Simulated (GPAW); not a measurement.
RbBr (Pm-3m), treated twice.

```
Rb Br
1.0
     4.12608    0.00000    0.00000
     0.00000    4.12608    0.00000
     0.00000    0.00000    4.12608
Rb Br
1 1
Direct
  0.00000 0.00000 0.00000
  0.50000 0.50000 0.50000
```

The cell and positions are those that the Materials Project relaxed with its own functionals (PBE, PBE+U or r2SCAN), kept fixed. This is not the form that RbBr usually takes at ambient conditions.

The first (GPAW, G0W0 on LDA, PAW, 4×4×4 mesh, 209 bands, screening to 120 eV, Godby-Needs plasmon pole) moved the gap on the mesh from 3.68 eV to 6.19 eV.

Q: What gap does the second give (GPAW, one-shot Hartree-Fock on LDA, PAW, 4×4×4 mesh, static)?

11.61 eV, that is +5.42 eV from the first. Without screening, exchange opens the gap far too much.

The 4×4×4 mesh is coarse for this cell, which bears on the long-range parts of exchange and screening.

Wall times in the study that this comes from, which may hold more runs than are used here (GPAW, RbBr, 2 atoms, cutoff 450 eV), all on 4 MPI ranks of Arm Neoverse V1, shared host:

| run | level | k-mesh | bands | screening cutoff | frequencies | wall time |
| --- | --- | --- | --- | --- | --- | --- |
| SCF | LDA | 6×6×6 | – | – | – | 4.8 s |
| states at fixed density | LDA | 4×4×4 | 461 | – | – | 17 s |
| G0W0 | LDA | 4×4×4 | 209 | 120 eV | plasmon pole | 64 s |
| hybrid levels | Hartree-Fock on LDA | 4×4×4 | – | – | – | 3.6 s |

Each time is that of one step. Some steps read the files of earlier runs, which need not all be listed here.

[Paths, hosts, dates, memory and timing lines, banners, echoed tables and standing remarks are left out of the program output.]

[Logs are printed without paths, hosts, clocks, repeated set-up lines and the standing remarks that a program may print on its own settings, such as how far it seeks lower states.]

[Runs of the session that timed out or met a known fault of the program may be left out.]

[Hosts, paths, dates, database ids (printed as entryN), source tags and the programs' standing remarks are cut or masked in the printed files.]
